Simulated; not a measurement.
# C_i (6-fold void) in C (Fd-3m), charge 0

Wanted: the geometry of C_i (6-fold void) at charge 0 in C (Fd-3m), and the states that it brings. We take a cell of 128 host atoms with 1 C put in.

Method: plane-wave PAW DFT, PBEsol; relaxation and single points of a defect supercell.

### Step 1. The structure

The cell holds 129 atoms: 129 C. Its edges and angles: a = 10.052 Å, b = 10.052 Å, c = 10.052 Å, α = 60.0°, β = 60.0°, γ = 60.0°. It derives from C (space group Fd-3m). Nearest the centre at fractional (0.531, 0.156, 0.656): C129 at 0.00 Å, C78 at 1.47 Å, C72 at 1.47 Å, C70 at 1.47 Å, C79 at 1.47 Å, C77 at 1.47 Å, C71 at 1.47 Å, C48 at 2.31 Å.

Known beforehand: the electronic dielectric constant, 5.87, and the static one, 5.87, from a response run on this crystal (DFPT, PBEsol) at that run's own cell.

The cell's shortest repeat is 10.1 Å.

### Step 2. Geometry, PBEsol

Each atom starts 0.05 Å or so off its site in a random direction: a symmetric start keeps its symmetry, and would miss off-centre moves and Jahn–Teller distortions. Forces are taken at one point at (¼, ¼, ¼).

The input, q0.relax/input.yaml:

```yaml
crystal:
  lattice:
    - [0.0, 1.7769015, 1.7769015]
    - [1.7769015, 0.0, 1.7769015]
    - [1.7769015, 1.7769015, 0.0]
  atoms:
    - { symbol: C, position: [0.0, 0.0, 0.0] }
    - { symbol: C, position: [0.25, 0.25, 0.25] }
  supercell: [4, 4, 4]
  defects:
    - { interstitial: { symbol: C, position: [0.53125, 0.15625, 0.65625] } }
basis:
  ecutwfc: 420
  xc_grid: 2
hamiltonian:
  xc: pbesol
kpoints:
  mp_grid: { grid: [1, 1, 1], shift: [0.25, 0.25, 0.25] }
scf:
  occupations: { method: fixed }
  max_iter: 60
output:
  forces: true
  charged_corrections: { epsilon: 5.87, static_epsilon: 5.87 }
relax:
  f_tol: 0.02
  max_steps: 80
  random_displacement: { amplitude: 0.05, seed: 7006 }
checkpoint:
  write: "../q0.relax.run"
  compress: false
  write_wavefunctions: true
  write_every: 100000
```

The run is started by

```console
dft run input.yaml --threads 8 --pin off --max-ram 22609MiB --backend cpu --events-out ev --progress --plain --runs-dir out
```

Numbers of over 12 decimals in the logs are rounded to 6 here.

The program printed:

```text
[... repeated set-up lines and file paths are left out, and long positions are rounded to six places ...]
Engine: dft, aarch64-unknown-linux-gnu
Pseudopotentials: kind: paw
Pseudopotential: C, paw, valence charge 4, recommended cutoff 420 eV (normal), C.paw
Functional definition: PBEsol
  exchange = pbesol_x
  correlation = pbesol_c
Crystal: 129 atoms, lattice volume = 718.125 Å³
Basis set: ecut = 420 eV, 14163 PW (Γ), exchange–correlation on 144×144×144 points (8 copies of the dense FFT grid, shifted against one another)
Bands: 387, of which v1, the nominal top of the filled ones, is band 258 counted from 1 (257 counted from 0)
Symmetry: 1 space group operations
k-points: 1
Non-local potential: C, projectors of the file, l = 0: 2, l = 1: 2, l = 2: 1
PAW form: soft (Blöchl's): semilocal exchange-correlation on the pseudo side does not see the compensation charge
PAW frozen core: C, regenerated for the run's functional, and the local potential with it (the file was generated under x = pbe(κ = 0.804, μ = 0.219515), c = pbe(β = 0.066725))
PAW one-centre angular grid: C, 110 points (default); XC on 64 Gauss nodes
Initial density: superposition of atomic densities (neutral atoms: chi_scale 0, normalization atom), corrected by the library's trained network
Initial wavefunctions: pseudopotential atomic-orbital guess
Functional: x = pbesol(κ = 0.804, μ = 0.123457), c = pbesol(β = 0.046)
SCF iter   1: F=—  HF=-31789.920154 eV  |F-HF|=—  |Δ(HF+E_count)|=         —  Δρ=1.90e-2  dr2=4.50e0  ethr=1.77e-3  ⟨swp⟩=5.0  Hψ=1309  notcnv=0  defer=127
preconditioner: auto → Resta (q_TF=auto, 2.582 Å⁻¹)  ε∞=4.4  [insulator: Δε(μ)=0.919 eV  Ē_g=17.075 eV  n_scr=180 (ndim 8)  ℏωp=31.5 eV  f_vac=0.000  ε∞_Penn≈4.4]
SCF iter   2: F=—  HF=-31788.957688 eV  |F-HF|=—  |Δ(HF+E_count)|=   9.62e-1  Δρ=6.48e-3  dr2=2.40e-1  ethr=8.71e-4  ⟨swp⟩=3.0  Hψ=659  notcnv=0  defer=127
SCF iter   3: F=—  HF=-31788.904132 eV  |F-HF|=—  |Δ(HF+E_count)|=   5.36e-2  Δρ=2.73e-3  dr2=3.75e-2  ethr=4.65e-5  ⟨swp⟩=2.0  Hψ=655  notcnv=0  defer=127
SCF iter   4: F=—  HF=-31788.897780 eV  |F-HF|=—  |Δ(HF+E_count)|=   6.35e-3  Δρ=1.10e-3  dr2=1.66e-2  ethr=7.27e-6  ⟨swp⟩=3.0  Hψ=531  notcnv=0  defer=127
SCF iter   5: F=—  HF=-31788.895573 eV  |F-HF|=—  |Δ(HF+E_count)|=   2.21e-3  Δρ=2.16e-4  dr2=2.80e-4  ethr=3.23e-6  ⟨swp⟩=2.0  Hψ=377  notcnv=0  defer=127
SCF iter   6: F=—  HF=-31788.894809 eV  |F-HF|=—  |Δ(HF+E_count)|=   7.64e-4  Δρ=8.94e-5  dr2=4.61e-5  ethr=5.42e-8  ⟨swp⟩=2.0  Hψ=645  notcnv=0  defer=120
SCF iter   7: F=-31788.894817 eV  HF=-31788.894818 eV  |F-HF|=1.20e-6  |Δ(HF+E_count)|=   9.14e-6  Δρ=2.54e-5  dr2=3.98e-6  ethr=1.94e-9  ⟨swp⟩=4.0  Hψ=954  notcnv=0
SCF 1 converged in 7 iterations: F = -31788.894817 eV  dr2 = 3.98e-6
  greatest PAW one-centre occupation: 0.749 electrons in one spin orbital (limit 2), on the C atom at site 128 (counted from 0), in its partial waves of l = 0
relax step   1: F+E_penalty+E_count = -31788.89481703 eV  Δ(F+E_penalty+E_count) = +0.000e0 eV  max|allowed force component| = 5.524e0 eV/Å  Δτ_max = 0.0000 Å  (7 SCF iters, dr2 threshold 1.00e-5 eV, accepted)
[... the SCF cycles and remarks between the steps are left out from here to the last step ...]
relax step   2: F+E_penalty+E_count = -31795.96216487 eV  Δ(F+E_penalty+E_count) = -7.067e0 eV  max|allowed force component| = 3.036e0 eV/Å  Δτ_max = 0.0690 Å  (6 SCF iters, dr2 threshold 1.00e-4 eV, accepted)
relax step   3: F+E_penalty+E_count = -31799.02157631 eV  Δ(F+E_penalty+E_count) = -3.059e0 eV  max|allowed force component| = 5.164e0 eV/Å  Δτ_max = 0.2000 Å  (6 SCF iters, dr2 threshold 1.00e-4 eV, accepted)
relax step   4: F+E_penalty+E_count = -31799.96669880 eV  Δ(F+E_penalty+E_count) = -9.451e-1 eV  max|allowed force component| = 4.338e0 eV/Å  Δτ_max = 0.2000 Å  (7 SCF iters, dr2 threshold 1.00e-4 eV, accepted)
relax step   5: F+E_penalty+E_count = -31802.38558869 eV  Δ(F+E_penalty+E_count) = -2.419e0 eV  max|allowed force component| = 1.382e0 eV/Å  Δτ_max = 0.2000 Å  (6 SCF iters, dr2 threshold 1.00e-4 eV, accepted)
relax step   6: F+E_penalty+E_count = -31802.70271547 eV  Δ(F+E_penalty+E_count) = -3.171e-1 eV  max|allowed force component| = 1.564e0 eV/Å  Δτ_max = 0.1482 Å  (6 SCF iters, dr2 threshold 1.00e-4 eV, accepted)
relax step   7: F+E_penalty+E_count = -31802.74341435 eV  Δ(F+E_penalty+E_count) = -4.070e-2 eV  max|allowed force component| = 2.070e0 eV/Å  Δτ_max = 0.2000 Å  (6 SCF iters, dr2 threshold 1.00e-4 eV, accepted)
relax step   8: F+E_penalty+E_count = -31802.88566101 eV  Δ(F+E_penalty+E_count) = -1.422e-1 eV  max|allowed force component| = 1.502e0 eV/Å  Δτ_max = 0.0666 Å  (5 SCF iters, dr2 threshold 1.00e-4 eV, accepted)
relax step   9: F+E_penalty+E_count = -31803.35158864 eV  Δ(F+E_penalty+E_count) = -4.659e-1 eV  max|allowed force component| = 2.807e0 eV/Å  Δτ_max = 0.2000 Å  (7 SCF iters, dr2 threshold 1.00e-4 eV, accepted)
relax step  10: F+E_penalty+E_count = -31803.28019104 eV  Δ(F+E_penalty+E_count) = +7.140e-2 eV  max|allowed force component| = 4.131e0 eV/Å  Δτ_max = 0.1953 Å  (12 SCF iters, dr2 threshold 1.00e-4 eV, rejected (line search))
relax step  11: F+E_penalty+E_count = -31803.96012998 eV  Δ(F+E_penalty+E_count) = -6.085e-1 eV  max|allowed force component| = 1.762e0 eV/Å  Δτ_max = 0.0976 Å  (8 SCF iters, accepted)
relax step  12: F+E_penalty+E_count = -31804.24134202 eV  Δ(F+E_penalty+E_count) = -2.812e-1 eV  max|allowed force component| = 6.554e-1 eV/Å  Δτ_max = 0.1000 Å  (6 SCF iters, dr2 threshold 1.00e-4 eV, accepted)
relax step  13: F+E_penalty+E_count = -31804.21312701 eV  Δ(F+E_penalty+E_count) = +2.822e-2 eV  max|allowed force component| = 7.089e-1 eV/Å  Δτ_max = 0.0822 Å  (6 SCF iters, dr2 threshold 5.94e-5 eV, rejected (line search))
relax step  14: F+E_penalty+E_count = -31804.27560798 eV  Δ(F+E_penalty+E_count) = -3.427e-2 eV  max|allowed force component| = 2.533e-1 eV/Å  Δτ_max = 0.0399 Å  (8 SCF iters, accepted)
relax step  15: F+E_penalty+E_count = -31804.24664320 eV  Δ(F+E_penalty+E_count) = +2.896e-2 eV  max|allowed force component| = 6.907e-1 eV/Å  Δτ_max = 0.0494 Å  (6 SCF iters, dr2 threshold 8.88e-6 eV, rejected (line search))
relax step  16: F+E_penalty+E_count = -31804.28184275 eV  Δ(F+E_penalty+E_count) = -6.235e-3 eV  max|allowed force component| = 8.350e-2 eV/Å  Δτ_max = 0.0241 Å  (7 SCF iters, accepted)
relax step  17: F+E_penalty+E_count = -31804.28228663 eV  Δ(F+E_penalty+E_count) = -4.439e-4 eV  max|allowed force component| = 3.828e-2 eV/Å  Δτ_max = 0.0027 Å  (5 SCF iters, dr2 threshold 7.57e-7 eV, accepted)
relax step  18: F+E_penalty+E_count = -31804.28244147 eV  Δ(F+E_penalty+E_count) = -1.548e-4 eV  max|allowed force component| = 3.561e-2 eV/Å  Δτ_max = 0.0011 Å  (5 SCF iters, accepted)
relax step  19: F+E_penalty+E_count = -31804.28250163 eV  Δ(F+E_penalty+E_count) = -6.016e-5 eV  max|allowed force component| = 2.397e-2 eV/Å  Δτ_max = 0.0013 Å  (6 SCF iters, accepted)
SCF iter   1: F=—  HF=-31804.283339 eV  |F-HF|=—  |Δ(HF+E_count)|=         —  Δρ=1.13e-4  dr2=6.24e-5  ethr=9.42e-8  ⟨swp⟩=5.0  Hψ=729  notcnv=0  defer=121
SCF iter   2: F=—  HF=-31804.282538 eV  |F-HF|=—  |Δ(HF+E_count)|=   8.02e-4  Δρ=4.99e-5  dr2=1.03e-5  ethr=1.21e-8  ⟨swp⟩=2.0  Hψ=436  notcnv=0  defer=121
SCF iter   3: F=—  HF=-31804.282534 eV  |F-HF|=—  |Δ(HF+E_count)|=   3.44e-6  Δρ=1.32e-5  dr2=1.28e-6  ethr=1.99e-9  ⟨swp⟩=3.0  Hψ=523  notcnv=0  defer=121
SCF iter   4: F=—  HF=-31804.282534 eV  |F-HF|=—  |Δ(HF+E_count)|=   1.10e-8  Δρ=1.21e-5  dr2=1.23e-6  ethr=2.49e-10  ⟨swp⟩=3.0  Hψ=523  notcnv=0  defer=121
SCF iter   5: F=—  HF=-31804.282534 eV  |F-HF|=—  |Δ(HF+E_count)|=   9.89e-8  Δρ=4.85e-6  dr2=1.87e-7  ethr=2.39e-10  ⟨swp⟩=2.0  Hψ=279  notcnv=0  defer=121
SCF iter   6: F=-31804.282534 eV  HF=-31804.282534 eV  |F-HF|=8.50e-9  |Δ(HF+E_count)|=   1.67e-8  Δρ=1.18e-6  dr2=1.12e-8  ethr=1.94e-11  ⟨swp⟩=4.0  Hψ=906  notcnv=0
SCF 20 converged in 6 iterations: F = -31804.282534 eV  dr2 = 1.12e-8
relax step  20: F+E_penalty+E_count = -31804.28253397 eV  Δ(F+E_penalty+E_count) = -3.234e-5 eV  max|allowed force component| = 9.485e-3 eV/Å  Δτ_max = 0.0016 Å  (6 SCF iters, accepted)
NSCF: frozen V_eff on 1 k-points
the band table was solved once a step of the walk had ended and its energy, with any forces and stress, was formed, with the checks that follow a solve (1774 applications of the Hamiltonian). They found nothing against the state; [...]
SCF converged after 6 iterations
Free energy (F): -31804.282534 eV
Harris-Foulkes:  -31804.282534 eV  (|F-HF|=8.50e-9)
Internal energy: -31804.282534 eV  (E = F + TS)
E sigma→0 (E₀):  -31804.282534 eV
Fermi energy:    15.132987 eV
--- Per-component energies (eV) ---
  E_band       = 2337.095708
  E_kinetic    = 11979.453874
  E_local      = -7853.245447  (includes V_loc(G=0)·N_el)
  E_nonlocal   = 3461.370045
  E_hartree    = 1717.703137
  E_xc         = -6261.187847
  E_vxc        = -7797.639586  (∫ρ·V_xc dr)
  E_paw        = -12308.716202  (= ΣΔE_a)
  E_vpaw       = -888.250578  (= ΣTr[D̂ρ^β])
  E_aug_tail   = 0.001130  (compensation charges beyond the density's cutoff)
  E_ewald      = -22542.383188
  E_core_change = 2.721965  (= ΣΔE_core)
  E_smearing   = -0.000000  (= −TS)
  E_closure    = 0.000000  (closes the sum)
  Σ components = -31804.282534   (vs F -31804.282534, Δ=0.00e0)
--- Forces (eV/Å), atoms counted from 1 ---
  atom   1  C     -0.00048524    -0.00007941     0.00016575
  atom   2  C      0.00017846    -0.00059428    -0.00027832
  [... 67 atoms left out ...]
  atom  70  C     -0.00042341    -0.00050567     0.00049274
  atom  71  C      0.00067637    -0.00101929     0.00083645
  atom  72  C      0.00064110    -0.00391410    -0.00048932
  [... 4 atoms left out ...]
  atom  77  C     -0.00020019     0.00026543     0.00005632
  atom  78  C     -0.00180670    -0.00264090    -0.00495432
  atom  79  C     -0.00504585    -0.00697655     0.00627512
  [... 22 atoms left out ...]
  atom 102  C     -0.00102726     0.00010719     0.00032480
  atom 103  C     -0.00015730    -0.00046691     0.00056169
  [... 5 atoms left out ...]
  atom 109  C     -0.00014955    -0.00039002     0.00001390
  [... 19 atoms left out ...]
  atom 129  C      0.00948452     0.00612084    -0.00430008
  max |Σ_I F_I| component: 1.07e-4 eV/Å
--- Band table (eV) ---
  k-point 0: bands = ["-8.0679", "-7.2120", "-6.7004", "-6.6212", [... 379 left out ...] "24.4962", "24.5441", "24.5527", "24.5692"]
--- Relaxed structure (20 steps of the walk, 17 accepted, 0 SCFs on fresh bases) ---
  F+E_penalty+E_count = -31804.28253397 eV   max|allowed force component| = 9.485e-3 eV/Å
  atoms:
    - { symbol: C, position: [-0.000417, -0.000313, -0.001192] }
    - { symbol: C, position: [0.062933, 0.061354, 0.061580] }
    [... 67 atoms left out ...]
    - { symbol: C, position: [0.565455, 0.056829, 0.558123] }
    - { symbol: C, position: [0.502119, -0.013511, 0.746607] }
    - { symbol: C, position: [0.570081, 0.039635, 0.803746] }
    [... 4 atoms left out ...]
    - { symbol: C, position: [0.505668, 0.245743, 0.492731] }
    - { symbol: C, position: [0.586153, 0.303495, 0.540761] }
    - { symbol: C, position: [0.455366, 0.293966, 0.794322] }
    [... 22 atoms left out ...]
    - { symbol: C, position: [0.819191, 0.057581, 0.557316] }
    - { symbol: C, position: [0.755308, -0.008352, 0.746230] }
    [... 5 atoms left out ...]
    - { symbol: C, position: [0.764310, 0.245953, 0.486999] }
    [... 19 atoms left out ...]
    - { symbol: C, position: [0.545307, 0.203893, 0.704520] }
```

The job ended after 2.6 min (8 threads of Arm Neoverse V2, shared host; peak memory 1.9 GiB).

Relaxation path:

```csv
step,energy less that of the first step (eV),largest force component (eV/Å)
1,0.0000,5.5239
2,-7.0673,3.0359
3,-10.1268,5.1638
4,-11.0719,4.3380
5,-13.4908,1.3824
6,-13.8079,1.5641
7,-13.8486,2.0703
8,-13.9908,1.5021
9,-14.4568,2.8069
10,-14.3854,4.1308
11,-15.0653,1.7617
12,-15.3465,0.6554
13,-15.3183,0.7089
14,-15.3808,0.2533
15,-15.3518,0.6907
16,-15.3870,0.0835
17,-15.3875,0.0383
18,-15.3876,0.0356
19,-15.3877,0.0240
20,-15.3877,0.0095
```

Relaxation steps 10, 13, 15 were tried and not accepted.

The atoms that moved most (Å, from the sites as typed, ahead of the random displacement, the mean shift of all atoms taken out):

```csv
atom,dx,dy,dz,length
C129,0.683,0.440,0.438,0.923
C79,0.629,-0.005,-0.005,0.629
C72,-0.223,-0.011,-0.109,0.249
C78,-0.217,0.011,0.104,0.241
C48,0.203,0.003,-0.108,0.230
C80,0.197,-0.018,0.107,0.225
C71,-0.119,-0.012,-0.081,0.144
C109,-0.120,0.007,0.073,0.140
```

The largest force component ends at 0.0095 eV/Å, within the tolerance of 0.02 eV/Å. The energy fell by 15.39 eV, counted from the randomly displaced start.

Neighbours of C129 at the end:

```csv
atom,distance (Å)
C79,1.278
C78,1.403
C72,1.405
C77,2.157
C103,2.161
C80,2.186
C48,2.188
C71,2.232
C109,2.236
```

Among the bonds that opened: C79–C72 1.54 to 2.19 Å; C79–C78 1.54 to 2.18 Å.

(Part 1 of 2 ends here.)

[Logs are printed without paths, hosts, clocks, repeated set-up lines and the standing remarks that a program may print on its own settings, such as how far it seeks lower states.]

[Hosts, paths, dates, database ids (printed as entryN), source tags and the programs' standing remarks are cut or masked in the printed files.]

[A defect's name tells the site on which it was built; relaxed atoms can leave that site.]

[For some hosts the program warned that the k-mesh of the response run may be too coarse for force constants and the static dielectric constant; such warnings are not shown here.]
